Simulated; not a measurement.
# Optical response of Sr3SiS (model structure)

Aim: the dielectric function of Sr3SiS (model structure), and the optical constants that follow from it. The cell was made here by substitution or stacking, whether or not such a phase is known. It was built so: All O replaced by S and Sn replaced by Si in the Pm-3m structure of Sr3SnO.

Program: an electronic-structure code. Level of theory: DFT, PBE, plane-wave PAW, default files, scalar-relativistic, independent-particle optical response without local fields. Results are calculated unless marked as measured.

This is a report of a sequence of runs, with most program output left out.

## Step 1: Set-up

It takes space group Pm-3m (No. 221, cubic). The conventional cell has a = 5.184 Å, b = 5.184 Å, c = 5.184 Å, α = 90.00°, β = 90.00°, γ = 90.00°. Sr has 2 S at 2.59 Å and 8 Sr at 3.67 Å and 4 Si at 3.67 Å nearest. Nearest to S lie 6 Sr at 2.59 Å. Nearest to Si lie 12 Sr at 3.67 Å. All O replaced by S and Sn replaced by Si in the Pm-3m structure of Sr3SnO. Farther neighbours and most contacts between anions are not listed.

## Step 2: Relaxation

Spectra hang on bond lengths, so the cell is first brought to its minimum.

This step: DFT, PBE, plane-wave PAW, default files, scalar-relativistic, relaxation.

The input, input.yaml:

```yaml
crystal:
  lattice:
    - [5.18416203, 0.0, 0.0]
    - [0.0, 5.18416203, 0.0]
    - [0.0, 0.0, 5.18416203]
  atoms:
    - { symbol: Sr, position: [0.5, 0.5, 0.0] }
    - { symbol: Sr, position: [0.5, 0.0, 0.5] }
    - { symbol: Sr, position: [0.0, 0.5, 0.5] }
    - { symbol: S, position: [0.5, 0.5, 0.5] }
    - { symbol: Si, position: [0.0, 0.0, 0.0] }
kpoints:
  mp_grid: { grid: [5, 5, 5] }
scf:
  occupations: { method: fermi_dirac, width: 0.05 }
hamiltonian:
  xc: pbe
  pseudopotentials: { kind: paw }
output:
  forces: true
  stress: true
relax:
  f_tol: 0.02
  max_steps: 50
  cell: {}
```

Started as:

```sh
dft run input.yaml --threads 4 --pin off --max-ram 8192MiB --backend cpu --events-out ev --progress --plain --runs-dir out
```

The job ended after 4.8 s (4 threads of Arm Neoverse V1, shared host; peak memory 0.46 GiB).

Relaxation path:

```
step  energy less that of the first step (eV)  largest force component (eV/Å)  pressure (GPa)  volume (Å³)
   1                                   0.0000                          0.0000           12.10       139.33
   2                                  -0.9605                          0.0000            3.30       160.71
   3                                  -1.0835                          0.0000            0.87       170.50
   4                                  -1.0948                          0.0000           -0.16       175.89
   5                                  -1.0953                          0.0000            0.00       174.99
  6*                                  -1.0985                          0.0000            0.02       174.99
```

Relaxation steps marked * repeat the geometry before them on a plane-wave basis chosen anew for their cell, so energy and pressure can jump there.

The run keeps the 48 symmetry operations that it works with, so distortions that break them were not tested.

```
conventional cell, symmetrised  before  after   change
                         a (Å)   5.184  5.593   +7.9 %
                         b (Å)   5.184  5.593   +7.9 %
                         c (Å)   5.184  5.593   +7.9 %
              volume (Å³/atom)   27.87  35.00  +25.6 %
```

The relaxed structure:

```cif
data_structure
_symmetry_space_group_name_H-M 'P 1'
_symmetry_Int_Tables_number 1
_cell_length_a 5.5934
_cell_length_b 5.5934
_cell_length_c 5.5934
_cell_angle_alpha 90.000
_cell_angle_beta 90.000
_cell_angle_gamma 90.000
_cell_volume 174.99
loop_
_atom_site_label
_atom_site_type_symbol
_atom_site_fract_x
_atom_site_fract_y
_atom_site_fract_z
_atom_site_occupancy
Sr1 Sr 0.50000 0.50000 0.00000 1
Sr2 Sr 0.50000 0.00000 0.50000 1
Sr3 Sr 0.00000 0.50000 0.50000 1
S4 S 0.50000 0.50000 0.50000 1
Si5 Si 0.00000 0.00000 0.00000 1
```

The relaxation ends with a pressure of 0.02 GPa.

## Step 3: Ground state and bands

The self-consistent density comes first; it also tells whether there is a gap, which decides the occupations and the need for a Drude term.

This step: DFT, PBE, plane-wave PAW, default files, scalar-relativistic, ground state.

The input, input.yaml:

```yaml
crystal:
  lattice:
    - [5.5933577997, 0.0, 0.0]
    - [0.0, 5.5933577997, 0.0]
    - [0.0, 0.0, 5.5933577997]
  atoms:
    - { symbol: Sr, position: [0.5, 0.5, 0.0] }
    - { symbol: Sr, position: [0.5, 0.0, 0.5] }
    - { symbol: Sr, position: [0.0, 0.5, 0.5] }
    - { symbol: S, position: [0.5, 0.5, 0.5] }
    - { symbol: Si, position: [0.0, 0.0, 0.0] }
kpoints:
  mp_grid: { grid: [4, 4, 4] }
  band_path:
    path:
      - [[0.0, 0.0, 0.0], [0.0, 0.5, 0.0], [0.5, 0.5, 0.0], [0.0, 0.0, 0.0], [0.5, 0.5, 0.5], [0.0, 0.5, 0.0]]
      - [[0.5, 0.5, 0.0], [0.5, 0.5, 0.5]]
    npoints: 10
scf:
  occupations: { method: fermi_dirac, width: 0.05 }
  n_extra_bands: 9
hamiltonian:
  xc: pbe
  pseudopotentials: { kind: paw }
output:
  forces: true
  stress: true
  populations: true
  write_bands: true
  write_density: true
  write_potential: true
  elf: true
  volumetric_format: npy
```

Elapsed: 3.5 s, on 4 threads; peak memory 0.48 GiB; 12 s of CPU time.

Read-outs, printed or worked out from the files:

```
free energy         : -12174.3156 eV
Fermi energy        : 6.530 eV
electrons           : 40
symmetry operations : 48
pressure            : 0.03565 GPa
volume              : 175.0 Å³
gap on the path     : 0 eV
```

There are states at the Fermi level within the smearing, so the occupations stay smeared and the carriers get a Drude term. The cell is left with a pressure of 0.0 GPa after its relaxation.

The electronic bands at the labelled points (eV, zero at the Fermi level; # counts the bands kept):

```
    point     #4     #5     #6     #7     #8    #9   #10   #11
        Γ  -3.87  -0.03  -0.02  -0.02  -0.02  0.11  0.11  0.11
  halfway  -3.94  -1.56  -0.51  -0.51   0.24  0.46  0.50  1.08
        X  -4.02  -2.20  -0.69  -0.69   0.39  1.07  1.14  2.16
  halfway  -4.09  -1.85  -1.13  -0.69   0.76  1.46  1.48  1.60
        M  -4.17  -1.46  -1.46  -0.69   1.15  1.20  1.20  2.02
  halfway  -4.02  -1.57  -1.07  -0.62   0.57  0.80  0.90  1.18
        Γ  -3.87  -0.03  -0.02  -0.02  -0.02  0.11  0.11  0.11
  halfway  -4.67  -1.50  -0.98  -0.98   0.91  0.91  1.19  1.65
        R  -5.45  -0.99  -0.99  -0.99   1.00  1.00  1.00  2.21
  halfway  -4.79  -1.58  -1.12  -0.88   1.00  1.45  1.70  1.77
        X  -4.02  -2.20  -0.69  -0.69   0.39  1.07  1.14  2.16
jump to M  -4.17  -1.46  -1.46  -0.69   1.15  1.20  1.20  2.02
  halfway  -4.85  -1.26  -1.26  -0.85   1.14  1.24  1.24  2.17
        R  -5.45  -0.99  -0.99  -0.99   1.00  1.00  1.00  2.21
```

Valence density in the ac plane at fractional y = 0.500, with atoms of Sr and S within 0.2 Å of it. It is the smooth field of the valence electrons, not physical close to the nuclei.

Ten even steps from '_' (0.0 e/Å³) to '@' (2.5 e/Å³), each cell a mean:
```
__________--@@@@@@**..________
__________..==##**--__________
____________..::..____________
______________________________
::..________..::....________..
##++..____..--==--::..____--**
%%@@==....::==::----..__..**@@
**@@==....--==..::==::__::##@@
@@##::____::======--..__..==@@
==::______..::--::..______..--
______________....____________
______________....____________
____________::====..__________
__________::##@@@@++..________
__________==@@**%%##::________
```
Atoms in or near the plane, at fractional coordinates: Sr at (0.50, 0.00), Sr at (0.00, 0.50), S at (0.50, 0.50).

ELF in the ac plane at fractional y = 0.500, with atoms of Sr and S within 0.2 Å of it. It is the smooth field of the valence electrons, not physical close to the nuclei.

Values, 15 rows by 15 columns, each cell a mean:
```
0.24 0.21 0.11 0.05 0.30 0.79 0.78 0.39 0.58 0.84 0.60 0.12 0.06 0.16 0.23
0.16 0.15 0.10 0.04 0.13 0.54 0.81 0.83 0.83 0.73 0.32 0.05 0.06 0.13 0.16
0.06 0.06 0.05 0.04 0.04 0.13 0.34 0.47 0.43 0.24 0.07 0.03 0.05 0.06 0.06
0.15 0.09 0.04 0.05 0.12 0.20 0.25 0.28 0.27 0.23 0.17 0.08 0.03 0.05 0.12
0.65 0.49 0.17 0.07 0.33 0.63 0.73 0.75 0.75 0.70 0.52 0.17 0.07 0.32 0.60
0.82 0.83 0.52 0.14 0.45 0.81 0.84 0.78 0.81 0.85 0.70 0.23 0.24 0.73 0.84
0.35 0.76 0.73 0.23 0.49 0.84 0.68 0.23 0.42 0.81 0.75 0.27 0.43 0.83 0.58
0.10 0.68 0.76 0.25 0.50 0.83 0.58 0.04 0.23 0.78 0.75 0.28 0.47 0.83 0.39
0.70 0.83 0.65 0.18 0.48 0.83 0.80 0.58 0.68 0.84 0.73 0.25 0.34 0.81 0.78
0.81 0.71 0.32 0.09 0.40 0.75 0.83 0.83 0.84 0.81 0.63 0.20 0.13 0.54 0.79
0.35 0.22 0.07 0.05 0.21 0.40 0.48 0.50 0.49 0.45 0.33 0.12 0.04 0.13 0.30
0.06 0.05 0.04 0.04 0.05 0.09 0.18 0.25 0.23 0.14 0.07 0.05 0.04 0.04 0.05
0.11 0.11 0.08 0.04 0.07 0.32 0.65 0.76 0.73 0.52 0.17 0.04 0.05 0.10 0.11
0.21 0.19 0.11 0.05 0.22 0.71 0.83 0.68 0.76 0.83 0.49 0.09 0.06 0.15 0.21
0.25 0.21 0.11 0.06 0.35 0.81 0.70 0.10 0.35 0.82 0.65 0.15 0.06 0.16 0.24
```
Atoms in or near the plane, at fractional coordinates: Sr at (0.50, 0.00), Sr at (0.00, 0.50), S at (0.50, 0.50).

## Step 4: Spectrum

The spectrum is a sum over vertical transitions between filled and empty bands at the fixed density, so many empty bands are needed.

This step: DFT, PBE, plane-wave PAW, default files, scalar-relativistic, independent-particle optical response without local fields.

input.yaml, the sections that differ from step 3:

```yaml
kpoints:
  mp_grid: { grid: [4, 4, 4] }
scf:
  occupations: { method: fermi_dirac, width: 0.05 }
output:
  optics:
    e_range: [0, 22]
    de: 0.05
    sigma: 0.2
    drude_damping: 0.1
    nscf_kmesh: { grid: [6, 6, 6] }
    bands: { spectra_wanted_up_to: 22 }
# crystal, hamiltonian: as in step 3
```

Elapsed: 43 s, on 4 threads; peak memory 1.4 GiB.

Numbers from this step:

```
main peak of the optical conductivity above 1 eV, first axis : 2.224 eV
centre of weight of the strongest loss peak in the window    : 11.07 eV
Drude plasma energy, first axis                              : 0.2984 eV
bands summed                                                 : 103
spectra valid up to                                          : 26.43 eV
program's estimate of the k-sum error in Im epsilon          : 0.03 %
electrons in the f-sum                                       : 35.84
```

The Im ε, any direction has structure finer than the step of the table below, so its rows give means over 0.5 eV, whole bins alone (the curve runs from 0.3 to 22 eV). Peaks (eV: height): 0.50: 16.9, 2.15: 17.6, 7.65: 3.78.

Table of Im ε, any direction by photon energy; means over each step:

photon energy (eV), Im ε, any direction and a bar:
```
      1.0       15.0 ###########################
      1.5       14.0 #########################
      2.0       16.7 ##############################
      2.5       13.9 #########################
      3.0        5.3 #########
      3.5        3.3 ######
      4.0        3.0 #####
      4.5        3.2 ######
      5.0        2.9 #####
      5.5        2.3 ####
      6.0        1.7 ###
      6.5        1.9 ###
      7.0        1.7 ###
      7.5        3.5 ######
      8.0        2.6 #####
      8.5        1.9 ###
      9.0        1.4 ##
      9.5        1.0 ##
     10.0        0.9 #
     10.5        0.8 #
     11.0        0.6 #
     11.5        0.5 #
     12.0        0.4 #
     12.5        0.5 #
     13.0        0.4 #
     13.5        0.3 
     14.0        0.3 
     14.5        0.5 #
     15.0        0.4 #
     15.5        0.4 #
     16.0        0.3 
     16.5        0.2 
     17.0        0.1 
     17.5        0.1 
     18.0        0.1 
     18.5        0.3 
     19.0        0.9 ##
     19.5        1.4 ##
     20.0        1.2 ##
     20.5        1.6 ###
     21.0        0.8 #
     21.5        1.4 ##
```

Re ε, any direction against photon energy:

```
photon energy (eV)  Re ε, any direction
                 1                 11.7
                 2                 5.21
                 3                -5.24
                 4               -0.193
                 5               -0.160
                 6                0.408
                 7                 1.71
                 8               -0.876
                 9               -0.462
                10               0.0242
                11                0.148
                12                0.471
                13                0.534
                14                0.872
                15                0.805
                16                0.890
                17                 1.09
                18                 1.53
                19                 1.98
                20                 1.20
                21                 1.12
                22                0.916
```

The loss function −Im 1/ε at q → 0, any direction has structure finer than the step of the table below, so its rows give means over 0.5 eV, whole bins alone (the curve runs from 0.3 to 22 eV). Peaks (eV: height): 5.90: 0.604, 11.35: 1.66, 12.80: 1.10, 20.80: 0.826.

Table of loss function −Im 1/ε at q → 0, any direction by energy loss; means over each step:

```
energy loss (eV)  loss function −Im 1/ε at q → 0, any direction
             1.0                                         0.0412
             1.5                                         0.0506
             2.0                                         0.0542
             2.5                                         0.0647
             3.0                                          0.109
             3.5                                          0.254
             4.0                                          0.325
             4.5                                          0.309
             5.0                                          0.343
             5.5                                          0.433
             6.0                                          0.559
             6.5                                          0.476
             7.0                                          0.357
             7.5                                          0.255
             8.0                                          0.366
             8.5                                          0.490
             9.0                                          0.651
             9.5                                          0.904
            10.0                                           1.13
            10.5                                           1.30
            11.0                                           1.55
            11.5                                           1.61
            12.0                                           1.03
            12.5                                          0.786
            13.0                                          0.884
            13.5                                          0.535
            14.0                                          0.388
            14.5                                          0.503
            15.0                                          0.449
            15.5                                          0.391
            16.0                                          0.320
            16.5                                          0.211
            17.0                                         0.0944
            17.5                                         0.0441
            18.0                                         0.0265
            18.5                                         0.0703
            19.0                                          0.192
            19.5                                          0.297
            20.0                                          0.386
            20.5                                          0.459
            21.0                                          0.477
            21.5                                          0.344
```

The refractive index n and extinction k by photon energy:

```
photon energy (eV)      n       k
                 1   3.92    1.90
                 2   3.40    2.52
                 3  0.922    2.47
                 4   1.21    1.28
                 5   1.16    1.23
                 6   1.02   0.796
                 7   1.40   0.502
                 8  0.938    1.33
                 9  0.697   0.973
                10  0.677   0.658
                11  0.626   0.493
                12  0.726   0.236
                13  0.766   0.229
                14  0.950   0.173
                15  0.917   0.190
                16  0.953   0.137
                17   1.05  0.0520
                18   1.24  0.0248
                19   1.45   0.331
                20   1.18   0.449
                21   1.10   0.286
                22   1.14   0.623
```

Values under 1 per cm are given as 1. Table of absorption coefficient, any direction by photon energy:

```
photon energy (eV)  absorption coefficient, any direction (1/cm)
              1.00                                         1.9e5
              2.00                                         5.1e5
              3.00                                         7.5e5
              4.00                                         5.2e5
              5.00                                         6.2e5
              6.00                                         4.8e5
              7.00                                         3.6e5
              8.00                                         1.1e6
              9.00                                         8.9e5
             10.00                                         6.7e5
             11.00                                         5.5e5
             12.00                                         2.9e5
             13.00                                         3.0e5
             14.00                                         2.4e5
             15.00                                         2.9e5
             16.00                                         2.2e5
             17.00                                         89525
             18.00                                         45219
             19.00                                         6.4e5
             20.00                                         9.1e5
             21.00                                         6.1e5
             22.00                                         1.4e6
```

Optical constants at common wavelengths, from n + ik = √ε:

```
wavelength (nm)     n      k  R (%)    1/α
           1064  3.74  1.906   42.7  44 nm
            633  3.44  2.439   46.4  21 nm
            450  1.56  3.055   60.7  12 nm
            405  0.87  2.281   60.1  14 nm
            365  1.04  1.651   39.6  18 nm
            308  1.21  1.283   25.9  19 nm
            248  1.16  1.225   24.8  16 nm
```

In reflection the computed colour is faintly blue: x = 0.295, y = 0.310, luminous reflectivity 51 %.

## Step 5: What came out

- gap on the path: 0 eV
- main peak of the optical conductivity above 1 eV, first axis: 2.22 eV
- Drude plasma energy, first axis: 0.298 eV
- centre of weight of the strongest loss peak in the window, first axis: 11.1 eV

In words: At this level (PBE, independent particles) Sr3SiS is a semimetal or has a tiny gap, with few carriers whose number hangs on mesh and smearing, and a Drude plasma energy of 0.3 eV; it reflects 51 % at 550 nm. The cell grew by 25.6 % in volume. Along x the bare Drude plasma energy is 0.3 eV; Re ε first rises through zero at 4.25 eV, higher, since interband strength adds to the carriers'. Im ε is 3.0 there, so the loss peak at that energy is weak. The strongest loss structure up to 22 eV has its centre of weight at 11.1 eV; a free-electron gas of the 35.8 electrons in the f-sum would put its plasmon at 16.8 eV. In reflection the computed colour is faintly blue: x = 0.295, y = 0.310, luminous reflectivity 51 %. In the base run ε includes the program's bounded estimate of what the bands above those summed add. The carriers' damping of 0.1 eV is typed, not computed; at 0.8 eV the carriers give 0 % of Im ε along the first axis; the rest comes from the sum over bands, which at low energy also holds close bands and the noise of the mesh. The cell grew by 26 % in the relaxation, which can come from the guessed start or, where layers or molecules are weakly bound, from the missing dispersion term; a larger cell lowers ε. Bands touch or overlap by little at this level, so the carriers are few and their weight hangs on smearing, mesh and functional. The Fermi-Dirac width of 0.05 eV acts as an electron temperature of 580 K in the carriers' term.

[Logs are printed without paths, hosts, clocks, repeated set-up lines and the standing remarks that a program may print on its own settings, such as how far it seeks lower states.]

[Hosts, paths, dates, database ids (printed as entryN), source tags and the programs' standing remarks are cut or masked in the printed files.]
